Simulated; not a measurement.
# The substitutional impurity Ba_K in KF (Fm-3m) at charge 0, part 2 of 3

Aim: the structure, spin and electronic states of Ba_K in KF (Fm-3m) with charge 0. The model is a cell of 54 host atoms with 1 K taken out and 1 Ba put in.

Plane-wave PAW DFT, PBEsol and HSE06; relaxation and single points of a defect supercell.

So far: Starting point; Relaxation, PBEsol.

### Step 3. Relaxation, HSE06

Level of this step: plane-wave PAW DFT, HSE06; relaxation of all atoms of a supercell; PAW set soft_1.

A change of functional changes the forces, most of all where a carrier localises, so the structure is relaxed again under HSE06.

The sampling is now the zone centre alone.

File q0_M1.hrelax/input.yaml:

```yaml
crystal:
  checkpoint: "../q0_M1.relax.run"
  host: checkpoint
basis:
  ecutwfc: 420
  xc_grid: 2
hamiltonian:
  xc: hse06
  pseudopotentials: { kind: paw, paw: { folder: soft_1 } }
kpoints:
  mp_grid: { grid: [1, 1, 1] }
magnetization:
  spin_polarized: true
  initial_magnetization: 1
  spin_locking: { lock_magnetization: hard }
scf:
  occupations: { method: fixed }
  max_iter: 80
output:
  forces: true
  charged_corrections:
    epsilon: 2.02
    static_epsilon: 6.21
    defect_position: [0.666667, 0.666667, 0.333333]
relax:
  f_tol: 0.03
  max_steps: 40
  escape_saddle: false
checkpoint:
  read: "../q0_M1.relax.run"
  write: "../q0_M1.hrelax.run"
  compress: false
  write_wavefunctions: true
  write_every: 100000
```

Launch:

```sh
$ dft run input.yaml --threads 4 --pin off --max-ram 14131MiB --backend cpu --events-out ev --progress --plain --runs-dir out
```

Numbers of over 12 decimals in the logs are rounded to 6 here.

The log of the run:

```text
[...]
Warning: checkpoint.read: hamiltonian.xc differs: saved pbesol, current hse06; the SCF iterates under this deck's functional from the saved state
crystal.checkpoint: the structure is that of <dir>, a `relax` run, at its step 4: its result, under pbesol at a charge of 0 e; 54 atoms read, 0 with a starting moment; this deck's functional is hse06; crystal.structure_sha256 for this input is
exact exchange: scf.exx.singularity resolves to wigner_seitz, which cuts the screened interaction at the faces of the exchange supercell's Wigner-Seitz cell, so that each pair interacts once, at the shortest of its separations (the periodic images that this [...]
[...]
davidson cushion auto → on  (no smearing: the cushion is to keep the highest requested band from converging to the state above it; pin scf.eigensolver.cushion to override)
Crystal: 54 atoms, lattice volume = 1009.949 Å³
Basis set: ecut = 420 eV, 19795 PW (Γ), exchange–correlation on 160×160×160 points (8 copies of the dense FFT grid, shifted against one another)
Bands: 271, of which v1, the nominal top of the filled ones, is band 217 counted from 1 (216 counted from 0)
Symmetry: 1 space group operations
[...]
k-points: 1
[...]
Starting moments: Σ|m| = 1 μB on 54 of 54 sites; this step starts from the density that it was given
[...]
SCF iter   8: F=-67828.576372 eV  HF=-67828.576372 eV  |F-HF|=2.74e-8  |Δ(HF+E_count)|=   2.20e-7  Δρ=1.20e-6 (↑1.20e-6 ↓1.12e-6)  dr2=3.64e-8  dr2_m=2.33e-9  M=1.000 μB ∫|m|=1.008 μB  ethr=4.27e-11  ⟨swp⟩=6.0  Hψ=1885  notcnv=0
SCF 1 converged in 8 iterations: F = -67828.576372 eV  dr2 = 3.64e-8
[...]
Exchange kernel: α = 0.2500, screened, ω = 0.2079 Å⁻¹, Wigner–Seitz truncation, v(0) = 920.7640 eV·Å³, q-mesh 1×1×1, nearest image of the exchange supercell L = 11.26 Å, pair-density grid 45×45×45, without the augmentation charges, whose exchange is taken in [...]
Frozen-core exchange: fock
[...]
SCF iter   1: F=—  HF=-67851.271023 eV  |F-HF|=—  |Δ(HF+E_count)|=         —  Δρ=3.73e-3 (↑3.71e-3 ↓3.73e-3)  dr2=6.71e-1  dr2_m=7.08e-6  M=1.000 μB ∫|m|=1.012 μB  β_m=0.30  ethr=7.64e-5  ⟨swp⟩=6.0  Hψ=2992  notcnv=0
eigensolver tolerance schedule calibrated: the retry pair's looser diagonalisation under-reported the residual by θ = 0.49 (0.16/decade); [...]
SCF iter   2: F=—  HF=-67851.179682 eV  |F-HF|=—  |Δ(HF+E_count)|=   9.13e-2  Δρ=1.98e-3 (↑1.97e-3 ↓1.98e-3)  dr2=1.64e-1  dr2_m=1.64e-6  M=1.000 μB ∫|m|=1.011 μB  β_m=0.41  ethr=6.03e-5  ⟨swp⟩=3.0  Hψ=1401  notcnv=0
[...]
SCF iter   7: F=-67851.134425 eV  HF=-67851.134430 eV  |F-HF|=5.31e-6  |Δ(HF+E_count)|=   5.18e-5  Δρ=1.45e-5 (↑1.45e-5 ↓1.28e-5)  dr2=7.08e-6  dr2_m=1.10e-8  M=1.000 μB ∫|m|=1.010 μB  ethr=2.34e-8  ⟨swp⟩=5.0  Hψ=1663  notcnv=0
SCF 2 stopped early in 7 iterations: F = -67851.134425 eV  dr2 = 7.08e-6
  Residual-converged pass: ⟨swp⟩=3.0  Hψ=1497  notcnv=0  max |occ|·‖R‖ = 5.5e-6 eV (tolerance 6.7e-6 eV)  dr2=7.07e-6  dr2_m=1.15e-8  dr2_onsite=2.50e-7  max |Δocc| = 0.0e0
hybrid outer 1: dexx = +1.045e-1 eV, tail = 1.59e-4 eV
SCF iter   1: F=—  HF=-67851.135552 eV  |F-HF|=—  |Δ(HF+E_count)|=         —  Δρ=1.91e-5 (↑1.91e-5 ↓1.88e-5)  dr2=5.15e-6  dr2_m=2.27e-9  M=1.000 μB ∫|m|=1.010 μB  β_m=0.30  ethr=1.83e-7  ⟨swp⟩=3.0  Hψ=1372  notcnv=0
[...]
SCF iter   5: F=-67851.135553 eV  HF=-67851.135553 eV  |F-HF|=3.79e-8  |Δ(HF+E_count)|=   5.58e-8  Δρ=1.32e-6 (↑1.32e-6 ↓1.25e-6)  dr2=4.32e-8  dr2_m=1.47e-11  M=1.000 μB ∫|m|=1.010 μB  ethr=4.83e-11  ⟨swp⟩=4.0  Hψ=1244  notcnv=0
SCF 3 converged in 5 iterations: F = -67851.135553 eV  dr2 = 4.32e-8
[...]
hybrid outer 2: dexx = +2.007e-6 eV, tail = 1.35e-7 eV, Δε = 8.29e-4 eV (about 2.55e-5 eV left of the loop's levels), ΔF = 7.32e-4 eV/Å (tail 2.18e-4)
WARN: the filled states extend beyond the cell (their overlap across the Brillouin zone is 0.032, against 0 in a metal and nearly 1 for localised states). With one k-point a hybrid's gap, moments and forces can then be wrong. [...]
this state was not tested for a lower state beside it, because the functional holds exact exchange (a hybrid, or Hartree-Fock), whose exchange loop this test does not read (fock_operator); [...]
relax step   1: F+E_penalty+E_count = -67851.13555390 eV  Δ(F+E_penalty+E_count) = +0.000e0 eV  max|allowed force component| = 5.851e-2 eV/Å  Δτ_max = 0.0000 Å  (20 SCF iters, accepted)
[...]
relax step   2: F+E_penalty+E_count = -67851.13445559 eV  Δ(F+E_penalty+E_count) = +1.098e-3 eV  max|allowed force component| = 7.537e-2 eV/Å  Δτ_max = 0.0253 Å  (13 SCF iters, rejected (line search))
[...]
relax step   3: F+E_penalty+E_count = -67851.13756444 eV  Δ(F+E_penalty+E_count) = -2.011e-3 eV  max|allowed force component| = 4.313e-3 eV/Å  Δτ_max = 0.0106 Å  (11 SCF iters, accepted)
hybrid SCF converged: 3 outer / 11 inner (+0 warm-up), last move |dexx| = 2.39e-9 eV, tail = 3.14e-8 eV
Magnetization: 1.0000 μB (217.0000 up, 216.0000 down)
Absolute magnetization: 1.0136 μB (∫|ρ↑−ρ↓|, with the PAW one-centre terms)
[...]
Per-site moments (μB) at R_I (Å): [(0.00374555, 1.090392), (0.00304369, 1.076097), (0.00387405, 1.095383), [... 51 left out ...]
Free energy (F): -67851.137564 eV
[...]
Internal energy: -67851.137564 eV  (E = F + TS)
E sigma→0 (E₀):  -67851.137564 eV
Fermi energy:    8.210434 (↑ 8.210434, ↓ 0.251106) eV
[...]
--- Forces (eV/Å), atoms counted from 1 ---
  atom   1  K     -0.00006074    -0.00146075     0.00263819
  atom   2  F      0.00222687    -0.00111737     0.00007983
  [... 10 atoms left out ...]
  atom  13  K      0.00071788     0.00037861    -0.00057989
  [... 14 atoms left out ...]
  atom  28  F     -0.00041974    -0.00110888     0.00162153
  [... 3 atoms left out ...]
  atom  32  F     -0.00084462     0.00121921     0.00001075
  [... 1 atom left out ...]
  atom  34  F     -0.00043812    -0.00082604     0.00054572
  [... 2 atoms left out ...]
  atom  37  K      0.00150729    -0.00065726    -0.00022012
  [... 1 atom left out ...]
  atom  39  K      0.00054312     0.00037848     0.00030840
  [... 4 atoms left out ...]
  atom  44  F     -0.00009270    -0.00146649     0.00054276
  [... 1 atom left out ...]
  atom  46  F      0.00017852    -0.00338359    -0.00041492
  [... 3 atoms left out ...]
  atom  50  F     -0.00090017    -0.00003263    -0.00231626
  atom  51  Ba     0.00267577     0.00395445    -0.00102502
  [... 3 atoms left out ...]
  max |Σ_I F_I| component: 2.32e-4 eV/Å
--- Band table (eV) ---
[...]
guard bands above this table: 25 of the run's 271 bands. The solve was not asked for them (output.publish_guard_bands: true or output.eigenvalues: true publishes all)
--- Relaxed structure (3 steps of the walk, 2 accepted, 0 SCFs on fresh bases) ---
  F+E_penalty+E_count = -67851.13756444 eV   max|allowed force component| = 4.313e-3 eV/Å
  atoms:
    - { symbol: K, position: [0.000795, 0.000718, -0.000556] }
    - { symbol: F, position: [0.166819, 0.166602, 0.165724] }
    [... 10 atoms left out ...]
    - { symbol: K, position: [0.006849, 0.666669, -0.006639] }
    [... 14 atoms left out ...]
    - { symbol: F, position: [0.505553, 0.505505, 0.494655] }
    [... 3 atoms left out ...]
    - { symbol: F, position: [0.505496, 0.827925, 0.172284] }
    [... 1 atom left out ...]
    - { symbol: F, position: [0.505586, 0.827771, 0.494617] }
    [... 2 atoms left out ...]
    - { symbol: K, position: [0.666780, 0.006778, -0.006658] }
    [... 1 atom left out ...]
    - { symbol: K, position: [0.666750, 0.006703, 0.333482] }
    [... 4 atoms left out ...]
    - { symbol: F, position: [0.827917, 0.505439, 0.172365] }
    [... 1 atom left out ...]
    - { symbol: F, position: [0.827906, 0.505507, 0.494578] }
    [... 3 atoms left out ...]
    - { symbol: F, position: [0.827873, 0.827890, 0.172308] }
    - { symbol: Ba, position: [0.666691, 0.666701, 0.333359] }
    [... 3 atoms left out ...]
```

Elapsed: 11 min, on 4 threads of Arm Neoverse V1, shared host; peak memory 2.9 GiB.

Step by step:

| step | energy less that of the first step (eV) | largest force component (eV/Å) |
| --- | --- | --- |
| 1 | 0.0000 | 0.0585 |
| 2 | 0.0011 | 0.0754 |
| 3 | -0.0020 | 0.0043 |

Relaxation step 2 was tried and not accepted.

The atoms that moved most (Å):

| atom | dx | dy | dz | length |
| --- | --- | --- | --- | --- |
| F44 | -0.010 | -0.003 | 0.002 | 0.011 |
| F34 | 0.010 | 0.002 | 0.000 | 0.010 |
| F46 | 0.003 | 0.009 | -0.001 | 0.009 |
| F50 | -0.002 | 0.000 | 0.008 | 0.008 |
| F28 | 0.001 | 0.000 | -0.008 | 0.008 |
| F32 | -0.003 | -0.007 | -0.001 | 0.008 |
| F10 | 0.001 | 0.002 | -0.005 | 0.006 |
| F52 | -0.003 | -0.005 | -0.002 | 0.006 |

The largest force component ends at 0.0043 eV/Å, within the tolerance of 0.03 eV/Å. The energy fell by 0.00 eV.

Neighbours of Ba51 at the end:

| atom | distance (Å) |
| --- | --- |
| F44 | 2.566 |
| F32 | 2.566 |
| F34 | 2.567 |
| F28 | 2.567 |
| F50 | 2.567 |
| F46 | 2.568 |
| K49 | 3.829 |
| K37 | 3.830 |
| K45 | 3.830 |
| K13 | 3.830 |
| K33 | 3.830 |
| K39 | 3.830 |
| K15 | 3.830 |
| K9 | 3.830 |
| K21 | 3.830 |
| K53 | 3.831 |

### Step 4. Single point on the relaxed structure

The energy is taken again at one point at (¼, ¼, ¼), on the same structure. This run also reports how far each state near the gap is spread, and the spin density at the nuclei.

The sampling is now one point at (¼, ¼, ¼).

File q0_M1.hybq/input.yaml:

```yaml
crystal:
  checkpoint: "../q0_M1.hrelax.run"
  host: checkpoint
basis:
  ecutwfc: 420
  xc_grid: 2
hamiltonian:
  xc: hse06
  pseudopotentials: { kind: paw, paw: { folder: soft_1 } }
kpoints:
  mp_grid: { grid: [1, 1, 1], shift: [0.25, 0.25, 0.25] }
magnetization:
  spin_polarized: true
  initial_magnetization: 1
  spin_locking: { lock_magnetization: hard }
scf:
  occupations: { method: fixed }
  max_iter: 80
output:
  forces: true
  charged_corrections:
    epsilon: 2.02
    static_epsilon: 6.21
    defect_position: [0.666667, 0.666667, 0.333333]
  eigenvalues: true
  eigenstates: { localisation: true }
  populations: true
  efg: {}
  write_density: true
  write_potential: true
  volumetric_format: npy
checkpoint:
  read: "../q0_M1.hrelax.run"
  write: "../q0_M1.hybq.run"
  compress: false
  write_wavefunctions: false
  write_every: 100000
```

The log of the run:

```text
[...]
Warning: kpoints.mp_grid.shift: disabling space-group detection — at a shift other than 0 and half a step a hybrid functional's run that is held to the crystal's symmetry can end above its lowest state, and by default nothing tells of it, so the full k-mesh [...]
[...]
Ba: output.efg is read without spin–orbit coupling, which moves field gradients at and beside such atoms by some per cent and up to a factor of two; PAW files take it under magnetization.noncollinear and magnetization.spin_orbit
[...]
Crystal: 54 atoms, lattice volume = 1009.949 Å³
Basis set: ecut = 420 eV, 19795 PW (Γ), exchange–correlation on 160×160×160 points (8 copies of the dense FFT grid, shifted against one another)
Bands: 271, of which v1, the nominal top of the filled ones, is band 217 counted from 1 (216 counted from 0)
Symmetry: 1 space group operations
k-points: 1
[...]
atom  49  K  V_zz =    -0.495584   η = 0.4738   by run symmetry: not_imposed
[...]
atom  50  F  V_zz =    -0.090667   η = 0.1938   by run symmetry: not_imposed
[...]
atom  51  Ba V_zz =    -0.145094   η = 0.2599   by run symmetry: not_imposed
[...]
--- Band table (eV) ---
[...]
--- Löwdin populations: 54 sites ---
  site symbol       q [e]    m [muB]
     0      K      8.1534     0.0281
     1      F      7.8067     0.0039
  [... 25 atoms left out ...]
    27      F      7.8025     0.0046
  [... 3 atoms left out ...]
    31      F      7.8025     0.0046
    32      K      8.1680     0.0329
    33      F      7.8025     0.0046
  [... 9 atoms left out ...]
    43      F      7.8025     0.0046
    44      K      8.1680     0.0329
    45      F      7.8025     0.0046
  [... 2 atoms left out ...]
    48      K      8.1680     0.0330
    49      F      7.8025     0.0046
    50     Ba      8.1133     0.0600
  [... 3 atoms left out ...]
  spilling = 0.004502 (of n_electrons = 433.000000)
[key lines of the parts left out:]
Magnetization: 1.0000 μB (217.0000 up, 216.0000 down)
Free energy (F): -67850.943736 eV
Fermi energy:    8.413290 (↑ 8.413290, ↓ 0.228126) eV
```

The job ended after 11 min (4 threads; peak memory 4.7 GiB; 42 min of CPU time).

The column dr2 measures how far the density is from self-consistency, as an energy; F and HF (Harris–Foulkes) agree once it is small.

Under HSE06 at one point at (¼, ¼, ¼) the largest force component on this structure is 0.01 eV/Å.

From eigenstates.tsv, first k-point; energies on the run's zero. The participation number counts the atoms that a state is spread over, of 54; bands count from 0.

| spin | band | energy (eV) | occupation | participation | largest share on | share |
| --- | --- | --- | --- | --- | --- | --- |
| down | 210 | 0.197 | 1.00 | 12.3 | F52 | 0.15 |
| down | 211 | 0.197 | 1.00 | 12.3 | F26 | 0.15 |
| down | 212 | 0.201 | 1.00 | 16.0 | F30 | 0.09 |
| down | 213 | 0.203 | 1.00 | 12.3 | F54 | 0.11 |
| down | 214 | 0.228 | 1.00 | 16.2 | F16 | 0.08 |
| down | 215 | 0.228 | 1.00 | 16.2 | F30 | 0.08 |
| down | 216 | 8.641 | 0.00 | 53.4 | F28 | 0.02 |
| down | 217 | 9.889 | 0.00 | 12.8 | Ba51 | 0.24 |
| down | 218 | 9.950 | 0.00 | 6.6 | Ba51 | 0.35 |
| down | 219 | 9.950 | 0.00 | 6.6 | Ba51 | 0.35 |
| down | 220 | 10.071 | 0.00 | 29.4 | Ba51 | 0.13 |
| up | 211 | 0.192 | 1.00 | 12.5 | F26 | 0.15 |
| up | 212 | 0.194 | 1.00 | 16.1 | F30 | 0.09 |
| up | 213 | 0.198 | 1.00 | 12.4 | F54 | 0.11 |
| up | 214 | 0.223 | 1.00 | 16.3 | F16 | 0.08 |
| up | 215 | 0.223 | 1.00 | 16.3 | F30 | 0.08 |
| up | 216 | 8.413 | 1.00 | 53.2 | F28 | 0.02 |
| up | 217 | 9.833 | 0.00 | 16.6 | Ba51 | 0.21 |
| up | 218 | 9.908 | 0.00 | 6.6 | Ba51 | 0.35 |
| up | 219 | 9.908 | 0.00 | 6.6 | Ba51 | 0.35 |
| up | 220 | 10.014 | 0.00 | 21.9 | Ba51 | 0.16 |
| up | 221 | 10.593 | 0.00 | 48.8 | Ba51 | 0.04 |

Under HSE06 at one point at (¼, ¼, ¼), the highest filled state is spin up, spread over 53 of 54 atoms, and the lowest empty one, 0.23 eV above it, is spin down, spread over 53 of 54 atoms.

Löwdin populations of the atoms near the centre, and their excess over far atoms of the same element, which can also hold differences between inequivalent host sites (the log counts sites from 0):

| atom | distance from the centre (Å) | electrons | excess |
| --- | --- | --- | --- |
| Ba51 | 0.00 | 8.113 | - |
| F44 | 2.57 | 7.803 | -0.004 |
| F32 | 2.57 | 7.803 | -0.004 |
| F28 | 2.57 | 7.803 | -0.004 |
| F34 | 2.57 | 7.803 | -0.004 |
| F50 | 2.57 | 7.803 | -0.004 |
| F46 | 2.57 | 7.803 | -0.004 |
| K49 | 3.83 | 8.168 | 0.013 |

The largest moments in the atoms' spheres: Ba51 0.00, K9 0.00, K37 0.00, K35 0.00, K13 0.00, K21 0.00 μB.

Contact couplings A = (2/3) μ0 ge μB gN μN ρs / (2S h), for each element's most abundant magnetic isotope:

| atom | isotope | distance from the centre (Å) | contact spin density (e/Å³) | A (MHz) |
| --- | --- | --- | --- | --- |
| Ba51 | 137Ba | 0.00 | 5.00 | 370.7 |
| F32 | 19F | 2.57 | 0.397 | 247.6 |
| F44 | 19F | 2.57 | 0.397 | 247.6 |
| F50 | 19F | 2.57 | 0.397 | 247.5 |
| F28 | 19F | 2.57 | 0.397 | 247.5 |
| F34 | 19F | 2.57 | 0.397 | 247.5 |
| F46 | 19F | 2.57 | 0.397 | 247.4 |
| F54 | 19F | 4.58 | 0.327 | 203.8 |
| F20 | 19F | 4.58 | 0.327 | 203.8 |
| F16 | 19F | 4.58 | 0.327 | 203.8 |

[end of part 2 of 3]

[Logs are printed without paths, hosts, clocks, repeated set-up lines and the standing remarks that a program may print on its own settings, such as how far it seeks lower states.]

[Hosts, paths, dates, database ids (printed as entryN), source tags and the programs' standing remarks are cut or masked in the printed files.]

[A defect's name tells the site on which it was built; relaxed atoms can leave that site.]

[For some hosts the program warned that the k-mesh of the response run may be too coarse for force constants and the static dielectric constant; such warnings are not shown here.]
